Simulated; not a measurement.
# Cl_i (8-fold void) in NaCl (Fm-3m), charge +1, part 2 of 2

How does the lattice of NaCl (Fm-3m) respond to Cl_i (8-fold void) at charge +1, and which states lie at the filling edge? The model is a cell of 54 host atoms with 1 Cl put in.

Plane-wave PAW DFT, PBEsol and r2SCAN; relaxation and single points of a defect supercell at fixed charge in a uniform background.

So far: The structure; Geometry, PBEsol.

### 3. Single point on the relaxed structure

Level of this step: plane-wave PAW DFT, PBEsol; single point of a charged defect supercell on the structure relaxed with PBEsol; PAW set soft_1.

Defect states can disperse in a cell of this size, so the energy is taken again at a 2×2×2 shifted mesh, on the relaxed structure. This run also reports how far each state near the gap is spread.

The sampling is now a 2×2×2 shifted mesh.

Contents of qp1.point/input.yaml:

```yaml
crystal:
  checkpoint: "../qp1.relax_smeared.run"
  host: checkpoint
total_charge: 1
basis:
  ecutwfc: 420
  xc_grid: 2
hamiltonian:
  xc: pbesol
  pseudopotentials: { kind: paw, paw: { folder: soft_1 }, xc_functional: pbe }
kpoints:
  mp_grid: { grid: [2, 2, 2], shift: [0.5, 0.5, 0.5] }
scf:
  occupations: { method: fermi_dirac, width: 0.01 }
  max_iter: 100
output:
  forces: true
  eigenvalues: true
  charged_corrections:
    epsilon: 2.56
    static_epsilon: 6.02
    defect_position: [0.25, 0.25, 0.916667]
  eigenstates: { localisation: true }
  populations: true
  band_densities: [{ bands: [v1, v1] }, { bands: [c1, c1] }]
  write_density: true
  write_potential: true
  volumetric_format: npy
checkpoint:
  read: "../qp1.relax_smeared.run"
  write: "../qp1.point.run"
  compress: false
  write_wavefunctions: false
  write_every: 100000
```

Command:

```
> dft run input.yaml --threads 4 --pin off --max-ram 7536MiB --backend cpu --events-out ev --progress --plain --runs-dir out
```

Numbers of over 12 decimals in the logs are rounded to 6 here.

What it wrote:

```text
[...]
crystal.checkpoint: the structure is that of <dir>, a `relax` run, at its step 21: its result, under pbesol at a charge of 1 e; 55 atoms read, 0 with a starting moment; crystal.structure_sha256 for this input is
[...]
Crystal: 55 atoms, lattice volume = 1186.628 Å³
Basis set: ecut = 420 eV, 23289 PW (Γ), exchange–correlation on 160×160×160 points (8 copies of the dense FFT grid, shifted against one another)
Bands: 274, of which v1, the nominal top of the filled ones, is band 219 counted from 1 (218 counted from 0)
Symmetry: 1 space group operations
[...]
k-points: 4 of 8 (time reversal used)
[...]
Stability of the state it starts from, as read at its close in the unpolarized treatment: not read negative (Ritz values of 1 − χ₀K, real part plus size of imaginary part, from 1.0 to 1.2, by its mixing steps under no symmetry)
[...]
iter 1 solved again at ethr=2.02e-6 eV; its pass at ethr=3.10e-3 eV (dr2=8.84e-3 eV) is discarded
[...]
SCF iter   7: F=-69649.844655 eV  HF=-69649.844655 eV  |F-HF|=3.35e-10  |Δ(HF+E_count)|=   7.55e-8  Δρ=1.14e-6  dr2=1.88e-8  ethr=2.28e-11  ⟨swp⟩=8.0  Hψ=6731  notcnv=0
SCF 1 converged in 7 iterations: F = -69649.844655 eV  dr2 = 1.88e-8
[...]
SCF converged after 7 iterations
Free energy (F): -69649.844655 eV
[...]
Internal energy: -69649.844655 eV  (E = F + TS)
E sigma→0 (E₀):  -69649.844655 eV
Fermi energy:    2.372704 eV
[...]
--- Forces (eV/Å), atoms counted from 1 ---
  atom   1  Na    -0.00106876     0.00221989     0.00028342
  atom   2  Cl    -0.09538945    -0.00059845     0.09558970
  [... 3 atoms left out ...]
  atom   6  Cl     0.00232676    -0.00169101     0.00318319
  atom   7  Na     0.00013595     0.00159321     0.00015964
  [... 4 atoms left out ...]
  atom  12  Cl    -0.00001656    -0.00487408    -0.00140063
  [... 6 atoms left out ...]
  atom  19  Na     0.01024506     0.00164983     0.01461703
  atom  20  Cl    -0.00322803     0.00448331    -0.00009692
  [... 3 atoms left out ...]
  atom  24  Cl     0.10089600     0.00292709    -0.10105845
  atom  25  Na    -0.01461545    -0.00227354    -0.01033330
  [... 3 atoms left out ...]
  atom  29  Na     0.00071102     0.00189151     0.00042763
  [... 25 atoms left out ...]
  atom  55  Cl    -0.00469822    -0.00405298     0.00463708
  max |Σ_I F_I| component: 4.75e-5 eV/Å
--- Charged-cell corrections in eV (Makov–Payne, q = +1.000 e, ε = 2.560 of the electrons, 6.020 with the ions) ---
[...]
E_corr1          = +0.767273  (monopole, q²α_M/2εL)
  F Makov-Payne    = n/a  (the rows are of the electrons' constant alone; dft place-levels tells what screens the charge)
[...]
--- Band table (eV) ---
[...]
[... further k-points left out ...]
--- Löwdin populations: 55 sites ---
  site symbol       q [e]
     0     Na      8.3101
     1     Cl      7.2703
  [... 3 atoms left out ...]
     5     Cl      7.6442
     6     Na      8.3086
  [... 4 atoms left out ...]
    11     Cl      7.6443
  [... 6 atoms left out ...]
    18     Na      8.3068
    19     Cl      7.6443
  [... 3 atoms left out ...]
    23     Cl      7.2552
    24     Na      8.3068
  [... 3 atoms left out ...]
    28     Na      8.3084
  [... 25 atoms left out ...]
    54     Cl      6.9701
  spilling = 0.002490 (of n_electrons = 438.000000)
--- Band densities, each state counted as filled ---
  window                                       electrons  max residual (eV)  cut levels
  bands: [v1, v1]                               2.000000             3.0e-9           0
  bands: [c1, c1]                               2.000000             1.9e-4           0
```

Run time: 42 s. Hardware: 4 threads of Intel Xeon 6975P-C (Granite Rapids), shared host; peak memory 5.5 GiB.

Under PBEsol at a 2×2×2 shifted mesh the largest force component on this structure is 0.10 eV/Å, so it isn't at rest in these settings.

States next to the filling edge at the first k-point, on the run's own zero (eigenstates.tsv). The participation number counts the atoms that a state is spread over, of 55; bands count from 0.

| spin | band | energy (eV) | occupation | participation | largest share on | share |
| --- | --- | --- | --- | --- | --- | --- |
| both | 213 | 1.175 | 2.00 | 20.7 | Cl22 | 0.06 |
| both | 214 | 1.206 | 2.00 | 20.7 | Cl40 | 0.13 |
| both | 215 | 1.211 | 2.00 | 19.5 | Cl6 | 0.10 |
| both | 216 | 1.229 | 2.00 | 21.3 | Cl16 | 0.06 |
| both | 217 | 1.321 | 2.00 | 24.3 | Cl48 | 0.06 |
| both | 218 | 1.327 | 2.00 | 26.3 | Cl4 | 0.05 |
| both | 219 | 3.588 | 0.00 | 3.4 | Cl55 | 0.39 |
| both | 220 | 6.646 | 0.00 | 53.4 | Na19 | 0.02 |
| both | 221 | 7.870 | 0.00 | 53.1 | Na19 | 0.03 |
| both | 222 | 8.224 | 0.00 | 42.8 | Na19 | 0.05 |
| both | 223 | 8.319 | 0.00 | 43.3 | Cl2 | 0.06 |

Under PBEsol at the first k-point of a 2×2×2 shifted mesh, the highest filled state is spread over 26 of 55 atoms, and the lowest empty one, 2.26 eV above it, is spread over 3 of 55 atoms.

Valence electrons by atom (Löwdin), nearest atoms first, with the excess over far atoms of the same element, which can also hold differences between inequivalent host sites (the log counts sites from 0):

| atom | distance from the centre (Å) | electrons | excess |
| --- | --- | --- | --- |
| Cl55 | 1.38 | 6.970 | -0.671 |
| Cl12 | 2.46 | 7.644 | 0.004 |
| Cl6 | 2.47 | 7.644 | 0.004 |
| Na29 | 2.48 | 8.308 | -0.003 |
| Na7 | 2.49 | 8.309 | -0.003 |
| Cl2 | 2.64 | 7.270 | -0.370 |
| Cl24 | 2.68 | 7.255 | -0.385 |
| Na25 | 2.92 | 8.307 | -0.004 |

Smooth density of the highest filled band in the ac plane at fractional y = 0.250, through the centre.

Ten steps, logarithmic in the rise over the least value, from '0' (0.00 × 1e-2 Å⁻³) to '9' (2.03 × 1e-2 Å⁻³), each cell a mean:
```
000000023431000000000011110011100
112221012442000000000023332100000
134543200122100000000124565320000
135676420000011110000135788642000
135787642100013432000024799864100
013567653100012443100013579975310
001244442100001233200001356765310
000012221000000011100000013443210
010000000000110000000000000011100
233210000012332110000012111000001
356653100013566532100134543210001
367886421013678864310146787422001
257998742102579987531136899852100
135788754201357887542024789974200
013466653210124565432001467764210
000123332100001223221000123443200
000000100000010000000001110111000
000000000001222210000012332100000
012100000002355542100024555420000
023321000002467765210024688642100
013442000001367886420014689974200
001232100000246777531002578986310
000011110000013455431000246765420
000000122211001122211000013443310
```
Columns run along a (11.9 Å), rows up along c (11.9 Å).

Smooth density of the lowest empty band in the ac plane at fractional y = 0.250, through the centre.

Ten steps, logarithmic in the rise over the least value, from '0' (0.000 Å⁻³) to '9' (0.065 Å⁻³), each cell a mean:
```
000000367747753000000000000000000
000000022379974000000000000000000
000000000368862432000000000000000
000000000134337875200000000000000
000000000000158995111100000000000
000000000000146764665310000000000
000000000000012226887531000000000
000000000000000036787642100000000
000000000000000014566542100000000
000000000000000001344432110000000
000000000000000000011112332000000
000000000000000000000012343100000
000000000000000000000000122221000
000000000000000000000000001333100
110000000000000000000000001232222
432100000000000000000000000012234
665310000000000000000000000001345
787520000000000000000000000001346
788621100000000000000000000000235
566466520000000000000000000000023
112699740000000000000000000000001
003688633320000000000000000000000
001344268862000000000000000000000
000000489972110000000000000000000
```
Columns run along a (11.9 Å), rows up along c (11.9 Å).

Valence density in the ac plane at fractional y = 0.250, through the centre. It is the smooth field of the valence electrons, not physical close to the nuclei.

Values in units of 1e-1 e/Å³, 13 rows by 16 columns, each cell a mean:
```
0.7 0.7 0.4 1.1 6.2 7.8 2.1 0.4 0.2 0.2 0.3 0.9 0.7 0.3 0.2 0.3
1.0 3.1 2.5 0.7 1.0 2.2 2.2 2.1 0.9 0.2 0.4 2.0 4.1 2.0 0.4 0.2
0.8 4.1 7.0 2.8 0.5 0.4 1.7 6.8 6.5 1.4 0.4 1.7 7.4 7.3 1.8 0.4
2.0 1.2 2.4 2.1 0.8 1.1 0.9 2.8 5.4 2.4 0.7 0.9 1.7 3.3 1.8 0.9
1.3 0.9 0.3 0.4 0.3 0.8 0.9 0.4 0.7 0.6 0.4 0.8 0.5 0.4 0.4 0.4
1.0 2.2 1.4 0.3 0.2 0.6 1.9 2.0 0.6 0.2 0.4 1.4 2.2 1.0 0.2 0.2
1.2 5.7 7.6 2.3 0.4 0.6 3.5 8.1 4.0 0.7 0.4 2.0 7.4 6.0 1.3 0.3
0.9 2.2 5.5 3.5 0.9 1.1 1.3 4.1 4.4 1.4 0.9 1.0 3.1 5.2 2.2 0.7
0.8 0.6 0.7 0.8 0.5 1.2 1.3 0.5 0.7 0.5 0.8 1.7 0.6 0.7 0.7 0.4
1.2 1.9 0.8 0.2 0.2 0.5 1.3 1.0 0.3 0.2 0.3 1.0 1.1 0.5 0.2 0.3
2.0 7.4 5.6 1.0 0.2 0.7 4.2 7.5 2.8 0.4 0.4 2.0 6.0 4.0 0.8 0.3
0.8 3.4 5.3 2.2 0.7 0.5 2.3 8.1 6.5 1.4 0.6 1.1 4.9 6.9 2.4 0.5
1.5 0.7 0.9 2.0 4.6 2.9 0.8 1.2 1.9 1.0 1.1 1.9 0.9 1.5 1.2 0.7
```
Columns run along a (11.9 Å), rows up along c (11.9 Å).

### 4. Single point on the relaxed structure, r2SCAN

r2SCAN on the same structure is run to see how far the result rests on the functional, though not on the errors that semilocal functionals share; the sampling changes too, to one point at (¼, ¼, ¼), so differences hold both changes. This run also reports how far each state near the gap is spread.

The sampling is now one point at (¼, ¼, ¼).

Contents of qp1.r2scan/input.yaml:

```yaml
crystal:
  checkpoint: "../qp1.relax_smeared.run"
  host: checkpoint
total_charge: 1
basis:
  ecutwfc: 500
  xc_grid: 2
hamiltonian:
  xc: r2scan
  pseudopotentials: { kind: paw, paw: { folder: soft_1 } }
kpoints:
  mp_grid: { grid: [1, 1, 1], shift: [0.25, 0.25, 0.25] }
scf:
  occupations: { method: fermi_dirac, width: 0.01 }
  max_iter: 100
output:
  forces: true
  eigenvalues: true
  charged_corrections:
    epsilon: 2.56
    static_epsilon: 6.02
    defect_position: [0.25, 0.25, 0.916667]
  eigenstates: { localisation: true }
  populations: true
  band_densities: [{ bands: [v1, v1] }, { bands: [c1, c1] }]
  write_density: true
  write_potential: true
  volumetric_format: npy
checkpoint:
  write: "../qp1.r2scan.run"
  compress: false
  write_wavefunctions: false
  write_every: 100000
```

What it wrote:

```text
[...]
Crystal: 55 atoms, lattice volume = 1186.628 Å³
Basis set: ecut = 500 eV, 30155 PW (Γ), exchange–correlation on 180×180×180 points (8 copies of the dense FFT grid, shifted against one another)
Bands: 274, of which v1, the nominal top of the filled ones, is band 219 counted from 1 (218 counted from 0)
Symmetry: 1 space group operations
[...]
k-points: 1
[...]
SCF iter   1: F=—  HF=-70677.141425 eV  |F-HF|=—  |Δ(HF+E_count)|=         —  Δρ=8.40e-2  dr2=7.39e1  dr2_τ=2.85e-1  ethr=3.10e-3  ⟨swp⟩=6.0  Hψ=1014  notcnv=0  defer=38
[...]
SCF iter  10: F=-70645.143532 eV  HF=-70645.143532 eV  |F-HF|=1.12e-8  |Δ(HF+E_count)|=   2.21e-7  Δρ=1.70e-6  dr2=3.93e-8  dr2_τ=2.24e-9  ethr=2.28e-11  ⟨swp⟩=27.0  Hψ=3127  notcnv=0
SCF 1 converged in 10 iterations: F = -70645.143532 eV  dr2 = 3.93e-8
[...]
SCF converged after 10 iterations
Free energy (F): -70645.143532 eV
[...]
[... 25 atoms left out ...]
  atom  55  Cl    -0.00663298    -0.00462295     0.00709258
  max |Σ_I F_I| component: 7.89e-3 eV/Å
[...]
E_corr1          = +0.767273  (monopole, q²α_M/2εL)
[...]
--- Band table (eV) ---
[...]
--- Löwdin populations: 55 sites ---
  site symbol       q [e]
     0     Na      8.2901
     1     Cl      7.2875
  [... 3 atoms left out ...]
     5     Cl      7.6703
     6     Na      8.2890
  [... 4 atoms left out ...]
    11     Cl      7.6698
  [... 6 atoms left out ...]
    18     Na      8.2882
    19     Cl      7.6703
  [... 3 atoms left out ...]
    23     Cl      7.2721
    24     Na      8.2882
  [... 3 atoms left out ...]
    28     Na      8.2887
  [... 25 atoms left out ...]
    54     Cl      6.9705
  spilling = 0.002180 (of n_electrons = 438.000000)
--- Band densities, each state counted as filled ---
  window                                       electrons  max residual (eV)  cut levels
  bands: [v1, v1]                               2.000000             1.9e-9           0
  bands: [c1, c1]                               2.000000             1.8e-4           0
[key lines of the parts left out:]
Fermi energy:    2.254658 eV
```

Wall time 23 s (4 threads); peak memory 2.8 GiB; 84 s of CPU time.

Under r2SCAN at one point at (¼, ¼, ¼) the largest force component on this structure is 0.09 eV/Å.

Under r2SCAN at one point at (¼, ¼, ¼), the highest filled state is spread over 26 of 55 atoms, and the lowest empty one, 2.57 eV above it, is spread over 3 of 55 atoms.

Smooth density of the highest filled band in the ac plane at fractional y = 0.250, through the centre.

Ten steps, logarithmic in the rise over the least value, from '0' (0.00 × 1e-2 Å⁻³) to '9' (4.03 × 1e-2 Å⁻³), each cell a mean:
```
000000001100000000000000000000000
011100000110000000000011211000000
134432000000000000000024554200000
146775310000001110000025788631000
135788531000001222000024799974100
024677642000001232100012578975310
001345532000000011100000245664310
000012211000000000000000012332210
000000000000000000000000000000000
122210000001222100000001100000000
245542000002455531000013332100000
257886310002578874100024676410000
247999741001468997410013678752000
025789752000247887521002467763100
002456642100013565421000134543100
000123321000001122210000011221100
000000000000000000000000000000000
000000000000111000000011211000000
001110000001344310000023554310000
002321000002467752000024688741000
001232100001368986300014689974100
000111100000246887420002478985310
000000000000013555420000135665310
000000000000000122210000012232210
```
Columns run along a (11.9 Å), rows up along c (11.9 Å).

From the caveats of place-levels on the PBEsol run of this state at a 2×2×2 shifted mesh, each cut to its opening words:

- charge +1: it parts from the run at its places by a charge that spreads by about 2 Å along one vector (1.7 Å or more is wide), by its potential at epsilon 2.56, taken for [...]
- charge +1: its displacements don't fall off away from the defect: farther atoms stand 0.044 Å off the host's places

### 5. What came out

| Property | Result |
| --- | --- |
| charge | +1 |
| total moment | none, the run has no spin polarisation |
| energy gained in the first finished relaxation of this state as set up | 4.47 eV, from the start as set up |
| largest displacement from the places given at the start (PBEsol) | 1.38 Å |
| neighbours of Cl55 (PBEsol) | Cl 2.27, Cl 2.28, Na 2.58, Na 2.58, Cl 3.43, Cl 3.43, Cl 3.43, Cl 3.43, Na 3.48, Na 3.48 Å |
| highest filled state at the first k-point (PBEsol, 2×2×2 shifted mesh) | spread over 26 of 55 atoms |
| lowest empty state at the first k-point (PBEsol, 2×2×2 shifted mesh) | 2.26 eV above it, spread over 3 of 55 atoms |
| highest filled state at the first k-point (r2SCAN, one point at (¼, ¼, ¼)) | spread over 26 of 55 atoms |
| lowest empty state at the first k-point (r2SCAN, one point at (¼, ¼, ¼)) | 2.57 eV above it, spread over 3 of 55 atoms |

At charge +1 the cell relaxes by 4.47 eV from its start (a figure that depends in part on that start) in its first finished relaxation; after the last one (PBEsol) atoms stand up to 1.38 Å from the places given at the start; at the first k-point (PBEsol, 2×2×2 shifted mesh) the highest filled state is spread over 26 of 55 atoms and the lowest empty one lies 2.26 eV above it. place-levels (PBEsol) holds charge +1 at 0 μB (lowest) and 2 μB (1.35 eV over the lowest), and puts (+1/0) at 1.48 eV above the valence top, with a gap of 5.01 eV. The energy fell by 4.467 eV from the randomly displaced start; against the sites as typed, Cl55 ends farthest off, by 1.38 Å, once the mean shift is taken out. Cl55 ends 1.38 Å from where it was put, so the defect's name tells the start alone. Under PBEsol at a 2×2×2 shifted mesh the largest force component on this structure is 0.10 eV/Å, so it isn't at rest in these settings. Against a neutral run at the same places, place-levels reads the difference in charge as wide (2.05 Å where it is widest against the cell, wide from 1.68 Å); the carrier so read can be that of either run. Fixed occupations did not converge here, and a width of 0.01 eV did. Limits (PBEsol results): PBEsol makes the gap too small and tends to spread out bound carriers; force components of up to 0.10 eV/Å remain in a run at the final settings.

[Logs are printed without paths, hosts, clocks, repeated set-up lines and the standing remarks that a program may print on its own settings, such as how far it seeks lower states.]

[Hosts, paths, dates, database ids (printed as entryN), source tags and the programs' standing remarks are cut or masked in the printed files.]

[A defect's name tells the site on which it was built; relaxed atoms can leave that site.]

[For some hosts the program warned that the k-mesh of the response run may be too coarse for force constants and the static dielectric constant; such warnings are not shown here.]
